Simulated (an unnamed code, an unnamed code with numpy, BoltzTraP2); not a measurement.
# Band extrema and thermoelectric coefficients of TlBiSe2, part 3 of 3

Aim: where do the bands of TlBiSe2 have their extrema, how heavy are electrons and holes, and what Seebeck coefficient follows?

unnamed code; DFT LDA, scalar-relativistic, plane waves, PAW.

So far, gap on the ground-state mesh (eV): step 2 (a first look on a coarse mesh) 0.0987; step 3 (relaxing cell and atoms, k-mesh 12×12×12, smearing width 0.01 eV) 0.205; step 6 (k-mesh 12×12×12, smearing width 0.01 eV, other band count) 0.205.

### 8. The same bands in BoltzTraP2

A public code on the same bands checks the own sums.

This step: DFT LDA, scalar-relativistic, plane waves, PAW; rigid bands, constant relaxation time (BoltzTraP2 26.3.1).

Command:

```console
> btp2 -vv -n 2 interpolate -m 8 -e -0.2 -E 0.2 boltztrap.boltztrap
> btp2 -vv -n 2 integrate interpolation.bt2 300:1000:300
```

Numbers of over 12 decimals in the logs are rounded to 6 here.

Log:

```text
[... loader messages cut ...]
INFO    │ successfully loaded a VASP calculation
INFO    │ Fermi energy: 0.337786
INFO    │ Number of independent second-order linear response tensors: 2
INFO    │ Nvalence (before BANDANA) = 60.0
INFO    │ BANDANA output
INFO    │ 24 0.135908 0.257961 True
INFO    │ 25 0.167224 0.257961 True
INFO    │ 26 0.180034 0.274064 True
INFO    │ 27 0.221645 0.283620 True
INFO    │ 28 0.243098 0.302954 True
INFO    │ 29 0.258448 0.334022 True
INFO    │ 30 0.341549 0.429951 True
INFO    │ 31 0.384005 0.449763 True
INFO    │ 32 0.386528 0.476311 True
INFO    │ 33 0.456251 0.524361 True
INFO    │ 34 0.479922 0.542159 True
INFO    │ 35 0.497888 0.551309 True
INFO    │ 36 0.527889 0.598266 True
INFO    │ Nvalence (after BANDANA chops off low and high lying bands) = 12.0
INFO    │ there are 580 irreducible k points in the input
INFO    │ 4640 irreducible k points have been requested
INFO    │ 12 unique rotations
INFO    │ 55680 total k points in the sphere
INFO    │ 4856 irreducible k points have been generated
INFO    │ the interpolation took 0.96 s
INFO    │ about to save the results to <dir>
INFO    │ saving the results took 0.219 s
INFO    │ successfully loaded a BT2 calculation
INFO    │ Fermi energy: 0.337786
INFO    │ sucessfully loaded interpolation.bt2
INFO    │ rebuilding the bands took 1.27 s
INFO    │ computing the DOS took 0.828 s
INFO    │ smoothing the DOS took 0.000382 s
INFO    │ Temperatures: [300. 600. 900.]
INFO    │ Fermi level from DFT: 0.337786
INFO    │ Refined Fermi level: 0.337920
INFO    │ Intrinsic chemical potential for each T: [0.33792014 0.33843741 0.33913375]
INFO    │ Chemical potentials: [0.1624605  0.16293535 0.16341021 0.16388507 0.16435992 0.16483478
INFO    │  ...
INFO    │ computing the FD moments took 0.146 s
INFO    │ trace output file: interpolation.trace
INFO    │ conductivity/seebeck output file: interpolation.condtens
INFO    │ Hall coefficient output file: interpolation.halltens
INFO    │ JSON output file: interpolation.btj
```

Wall time 5.6 s (2 threads of AMD EPYC 9R45, shared host); peak memory 1.3 GiB; 7.5 s of CPU time.

Resolved: 1.6 or more steps of the interpolation mesh to the thermal or Fermi wavevector, and some 400 points in the thermal shell; interpolated between the rows of .condtens and .halltens to the stated doping; y agrees with x. Transport, by row:

```tsv
T (K)	doping (cm^-3, + holes)	mu - E_VBM (eV)	S x (uV/K)	S z (uV/K)	sigma/tau x (1/(Ω m s))	sigma/tau z (1/(Ω m s))	kappa_e/tau x (W/(m K s))	kappa_e/tau z (W/(m K s))	R_H xyz, B along z (cm³/C)	resolved by the mesh
300	-1.00e21	0.7247	-25.9	-29.1	1.00e20	9.44e19	7.32e14	6.93e14	-0.00356	yes
300	-3.00e20	0.4967	-34.3	-39.7	3.92e19	3.32e19	2.77e14	2.45e14	-0.0178	yes
300	-1.00e20	0.3537	-66.7	-60.5	1.56e19	1.35e19	9.86e13	9.26e13	-0.0603	no
300	-3.00e19	0.2617	-133.2	-121.2	4.62e18	4.60e18	2.77e13	2.75e13	-0.224	no
300	-1.00e19	0.214	-221.4	-200.3	1.49e18	1.64e18	8.38e12	8.93e12	-0.705	no
300	-1.00e18	0.1475	-358.8	-340.5	1.62e17	1.88e17	3.47e12	3.59e12	-5.9	no
300	1.00e18	0.066	419.4	392.9	1.62e17	1.80e17	3.65e12	3.84e12	5.49	no
300	1.00e19	0.0032	283.6	258.9	1.48e18	1.59e18	9.36e12	9.40e12	0.661	no
300	3.00e19	-0.0344	197.7	177.1	4.51e18	4.54e18	2.81e13	2.72e13	0.216	no
300	1.00e20	-0.092	119	104.8	1.49e19	1.34e19	9.85e13	8.71e13	0.0622	no
300	3.00e20	-0.1728	67.3	64.3	4.12e19	3.28e19	2.78e14	2.34e14	0.0192	no
300	1.00e21	-0.3045	41.4	54.2	1.04e20	8.76e19	7.58e14	6.62e14	0.00419	yes
600	-1.00e21	0.7135	-52.8	-58.7	9.89e19	9.37e19	1.46e15	1.40e15	-0.0035	yes
600	-3.00e20	0.4825	-75.6	-79.3	3.77e19	3.28e19	5.34e14	4.87e14	-0.0176	yes
600	-1.00e20	0.3355	-123.7	-118.8	1.45e19	1.28e19	1.88e14	1.75e14	-0.0596	yes
600	-3.00e19	0.2313	-193.7	-182.5	4.65e18	4.38e18	8.80e13	8.14e13	-0.197	yes
600	-1.00e19	0.1702	-177.3	-171.1	2.07e18	2.00e18	1.16e14	1.03e14	-0.35	no
600	-1.00e18	0.1256	-1.7	-11.7	1.45e18	1.39e18	1.55e14	1.38e14	-0.121	no
600	1.00e18	0.1147	61.4	47.7	1.46e18	1.39e18	1.56e14	1.39e14	0.00472	no
600	1.00e19	0.0726	245.1	226.6	2.00e18	1.86e18	1.25e14	1.15e14	0.288	yes
600	3.00e19	0.0196	271.6	256.7	4.39e18	3.98e18	9.67e13	9.14e13	0.183	yes
600	1.00e20	-0.0568	200.3	191.6	1.36e19	1.18e19	1.78e14	1.69e14	0.0592	yes
600	3.00e20	-0.1484	131.9	133.6	3.73e19	3.09e19	4.83e14	4.51e14	0.0185	yes
600	1.00e21	-0.2864	81.6	95.3	9.90e19	8.66e19	1.34e15	1.22e15	0.00408	yes
900	-1.00e21	0.695	-78.8	-86.8	9.71e19	9.26e19	2.15e15	2.08e15	-0.00339	yes
900	-3.00e20	0.4586	-113.3	-119	3.62e19	3.21e19	7.91e14	7.47e14	-0.017	yes
900	-1.00e20	0.3055	-157.7	-156.7	1.41e19	1.26e19	4.15e14	3.87e14	-0.053	yes
900	-3.00e19	0.2019	-125.9	-124.7	6.54e18	5.93e18	5.29e14	4.72e14	-0.089	yes
900	-1.00e19	0.1614	-42	-44.7	5.37e18	4.87e18	6.25e14	5.55e14	-0.06	no
900	-1.00e18	0.1412	17.1	12.2	5.18e18	4.68e18	6.51e14	5.80e14	-0.0296	no
900	1.00e18	0.1336	40.8	35.3	5.17e18	4.67e18	6.53e14	5.83e14	-0.00964	no
900	1.00e19	0.1172	91.1	84.6	5.30e18	4.76e18	6.47e14	5.80e14	0.0118	no
900	3.00e19	0.0808	181.7	175.4	6.26e18	5.57e18	5.81e14	5.29e14	0.0545	yes
900	1.00e20	-0.0018	233.3	232.8	1.28e19	1.11e19	4.44e14	4.21e14	0.0471	yes
900	3.00e20	-0.1078	181.5	188.2	3.34e19	2.88e19	6.72e14	6.41e14	0.017	yes
900	1.00e21	-0.2593	116.6	128.9	9.21e19	8.29e19	1.73e15	1.58e15	0.00378	yes
```

Where its mesh resolves the carriers it lies within 2 µV/K of the own sums, in the mean over directions.

### 9. Transport again, with the gap or the interpolation changed

Another number of star functions tests whether the interpolation has settled.

This step: DFT LDA, scalar-relativistic, plane waves, PAW (unnamed code with numpy post-processing).

Numbers from this step:

* hole density-of-states mass at 300 K: 0.688 m_e, all valleys
* electron density-of-states mass at 300 K: 0.543 m_e, all valleys; rough where light

Mean of the diagonal. Table of Seebeck coefficient by n-type doping:

```tsv
n-type doping (cm^-3)	300 K (μV/K)	600 K (μV/K)	900 K (μV/K)
1.0e17	-	21.8	21.1
1.0e18	-357	-5.5	15.3
3.0e18	-309	-61.9	2.3
1.0e19	-213	-175	-40.7
3.0e19	-129	-189	-125
1.0e20	-62.9	-122	-157
3.0e20	-38.3	-76.9	-115
1.0e21	-27.2	-54.5	-81.2
```

Mean of the diagonal. The Seebeck coefficient by p-type doping:

```tsv
p-type doping (cm^-3)	300 K (μV/K)	600 K (μV/K)	900 K (μV/K)
1.0e17	-	27.9	22.4
1.0e18	412	55.4	28.3
3.0e18	368	113	41.4
1.0e19	275	237	85.7
3.0e19	-	266	179
1.0e20	114	197	232
3.0e20	66.5	132	183
1.0e21	46.3	86	120
```

The hot, lightly doped rows show conduction by both carriers. Its onset is set by the gap, which a semilocal level does not get right.

Settings: bands on 18×18×18 points, 1319 star functions (2 a point), sums on 90×90×90; no shift of the gap.

For p-type 1e18 cm⁻³ at 900 K the Seebeck coefficient goes from 28 to 28 µV/K.

### 10. Summary of results

```yaml
gap: 0.205 eV, direct
valence_band_maximum: F
conduction_band_minimum: F
electron_masses_m: 0.0649, 0.119, 0.126
electron_valleys: 3
hole_masses_m: 0.0705, 0.0914, 0.131
hole_valleys: 3
seebeck_coefficient_at_300_k_n_type_1e19_cm_minus3_x_y_z: -221, -221, -203 µV/K
seebeck_coefficient_at_300_k_p_type_1e19_cm_minus3_x_y_z: 284, 284, 259 µV/K
```

What this shows: TlBiSe2 has a direct gap of 0.20 eV at this level, from F to F, with conductivity masses of 0.094 mₑ (from the curvature) for electrons and 0.092 mₑ for holes. The conduction valley is anisotropic: its heaviest mass is 1.9 times its lightest. It turns non-parabolic quickly (3 per eV), so the mass rises with filling. A second conduction valley lies only 0.026 eV higher, about kT at 300 K or less and within the error of the functional, so it shares the electrons and the place of the minimum is not settled. At 1e20 cm⁻³ and 300 K the power factor over τ is larger for holes, by a factor of 3.2; equal relaxation times are assumed, which favours heavy bands. At low doping and high temperature, carriers excited across this gap cut the Seebeck coefficient and raise the Lorenz number. BoltzTraP2 and the finer own interpolation differ by 0 µV/K in the median over 20 shared points, 2 at most. Semilocal functionals usually give gaps that are too small, and light masses that are too light along with them. Spin–orbit coupling is left out, which can shift and split bands of the heavier elements.

[Launcher and loader lines and one remark on files are left out of these logs.]

[Logs are printed without paths, hosts, clocks, repeated set-up lines and the standing remarks that a program may print on its own settings, such as how far it seeks lower states.]

[Hosts, paths, dates, database ids (printed as entryN), source tags and the programs' standing remarks are cut or masked in the printed files.]
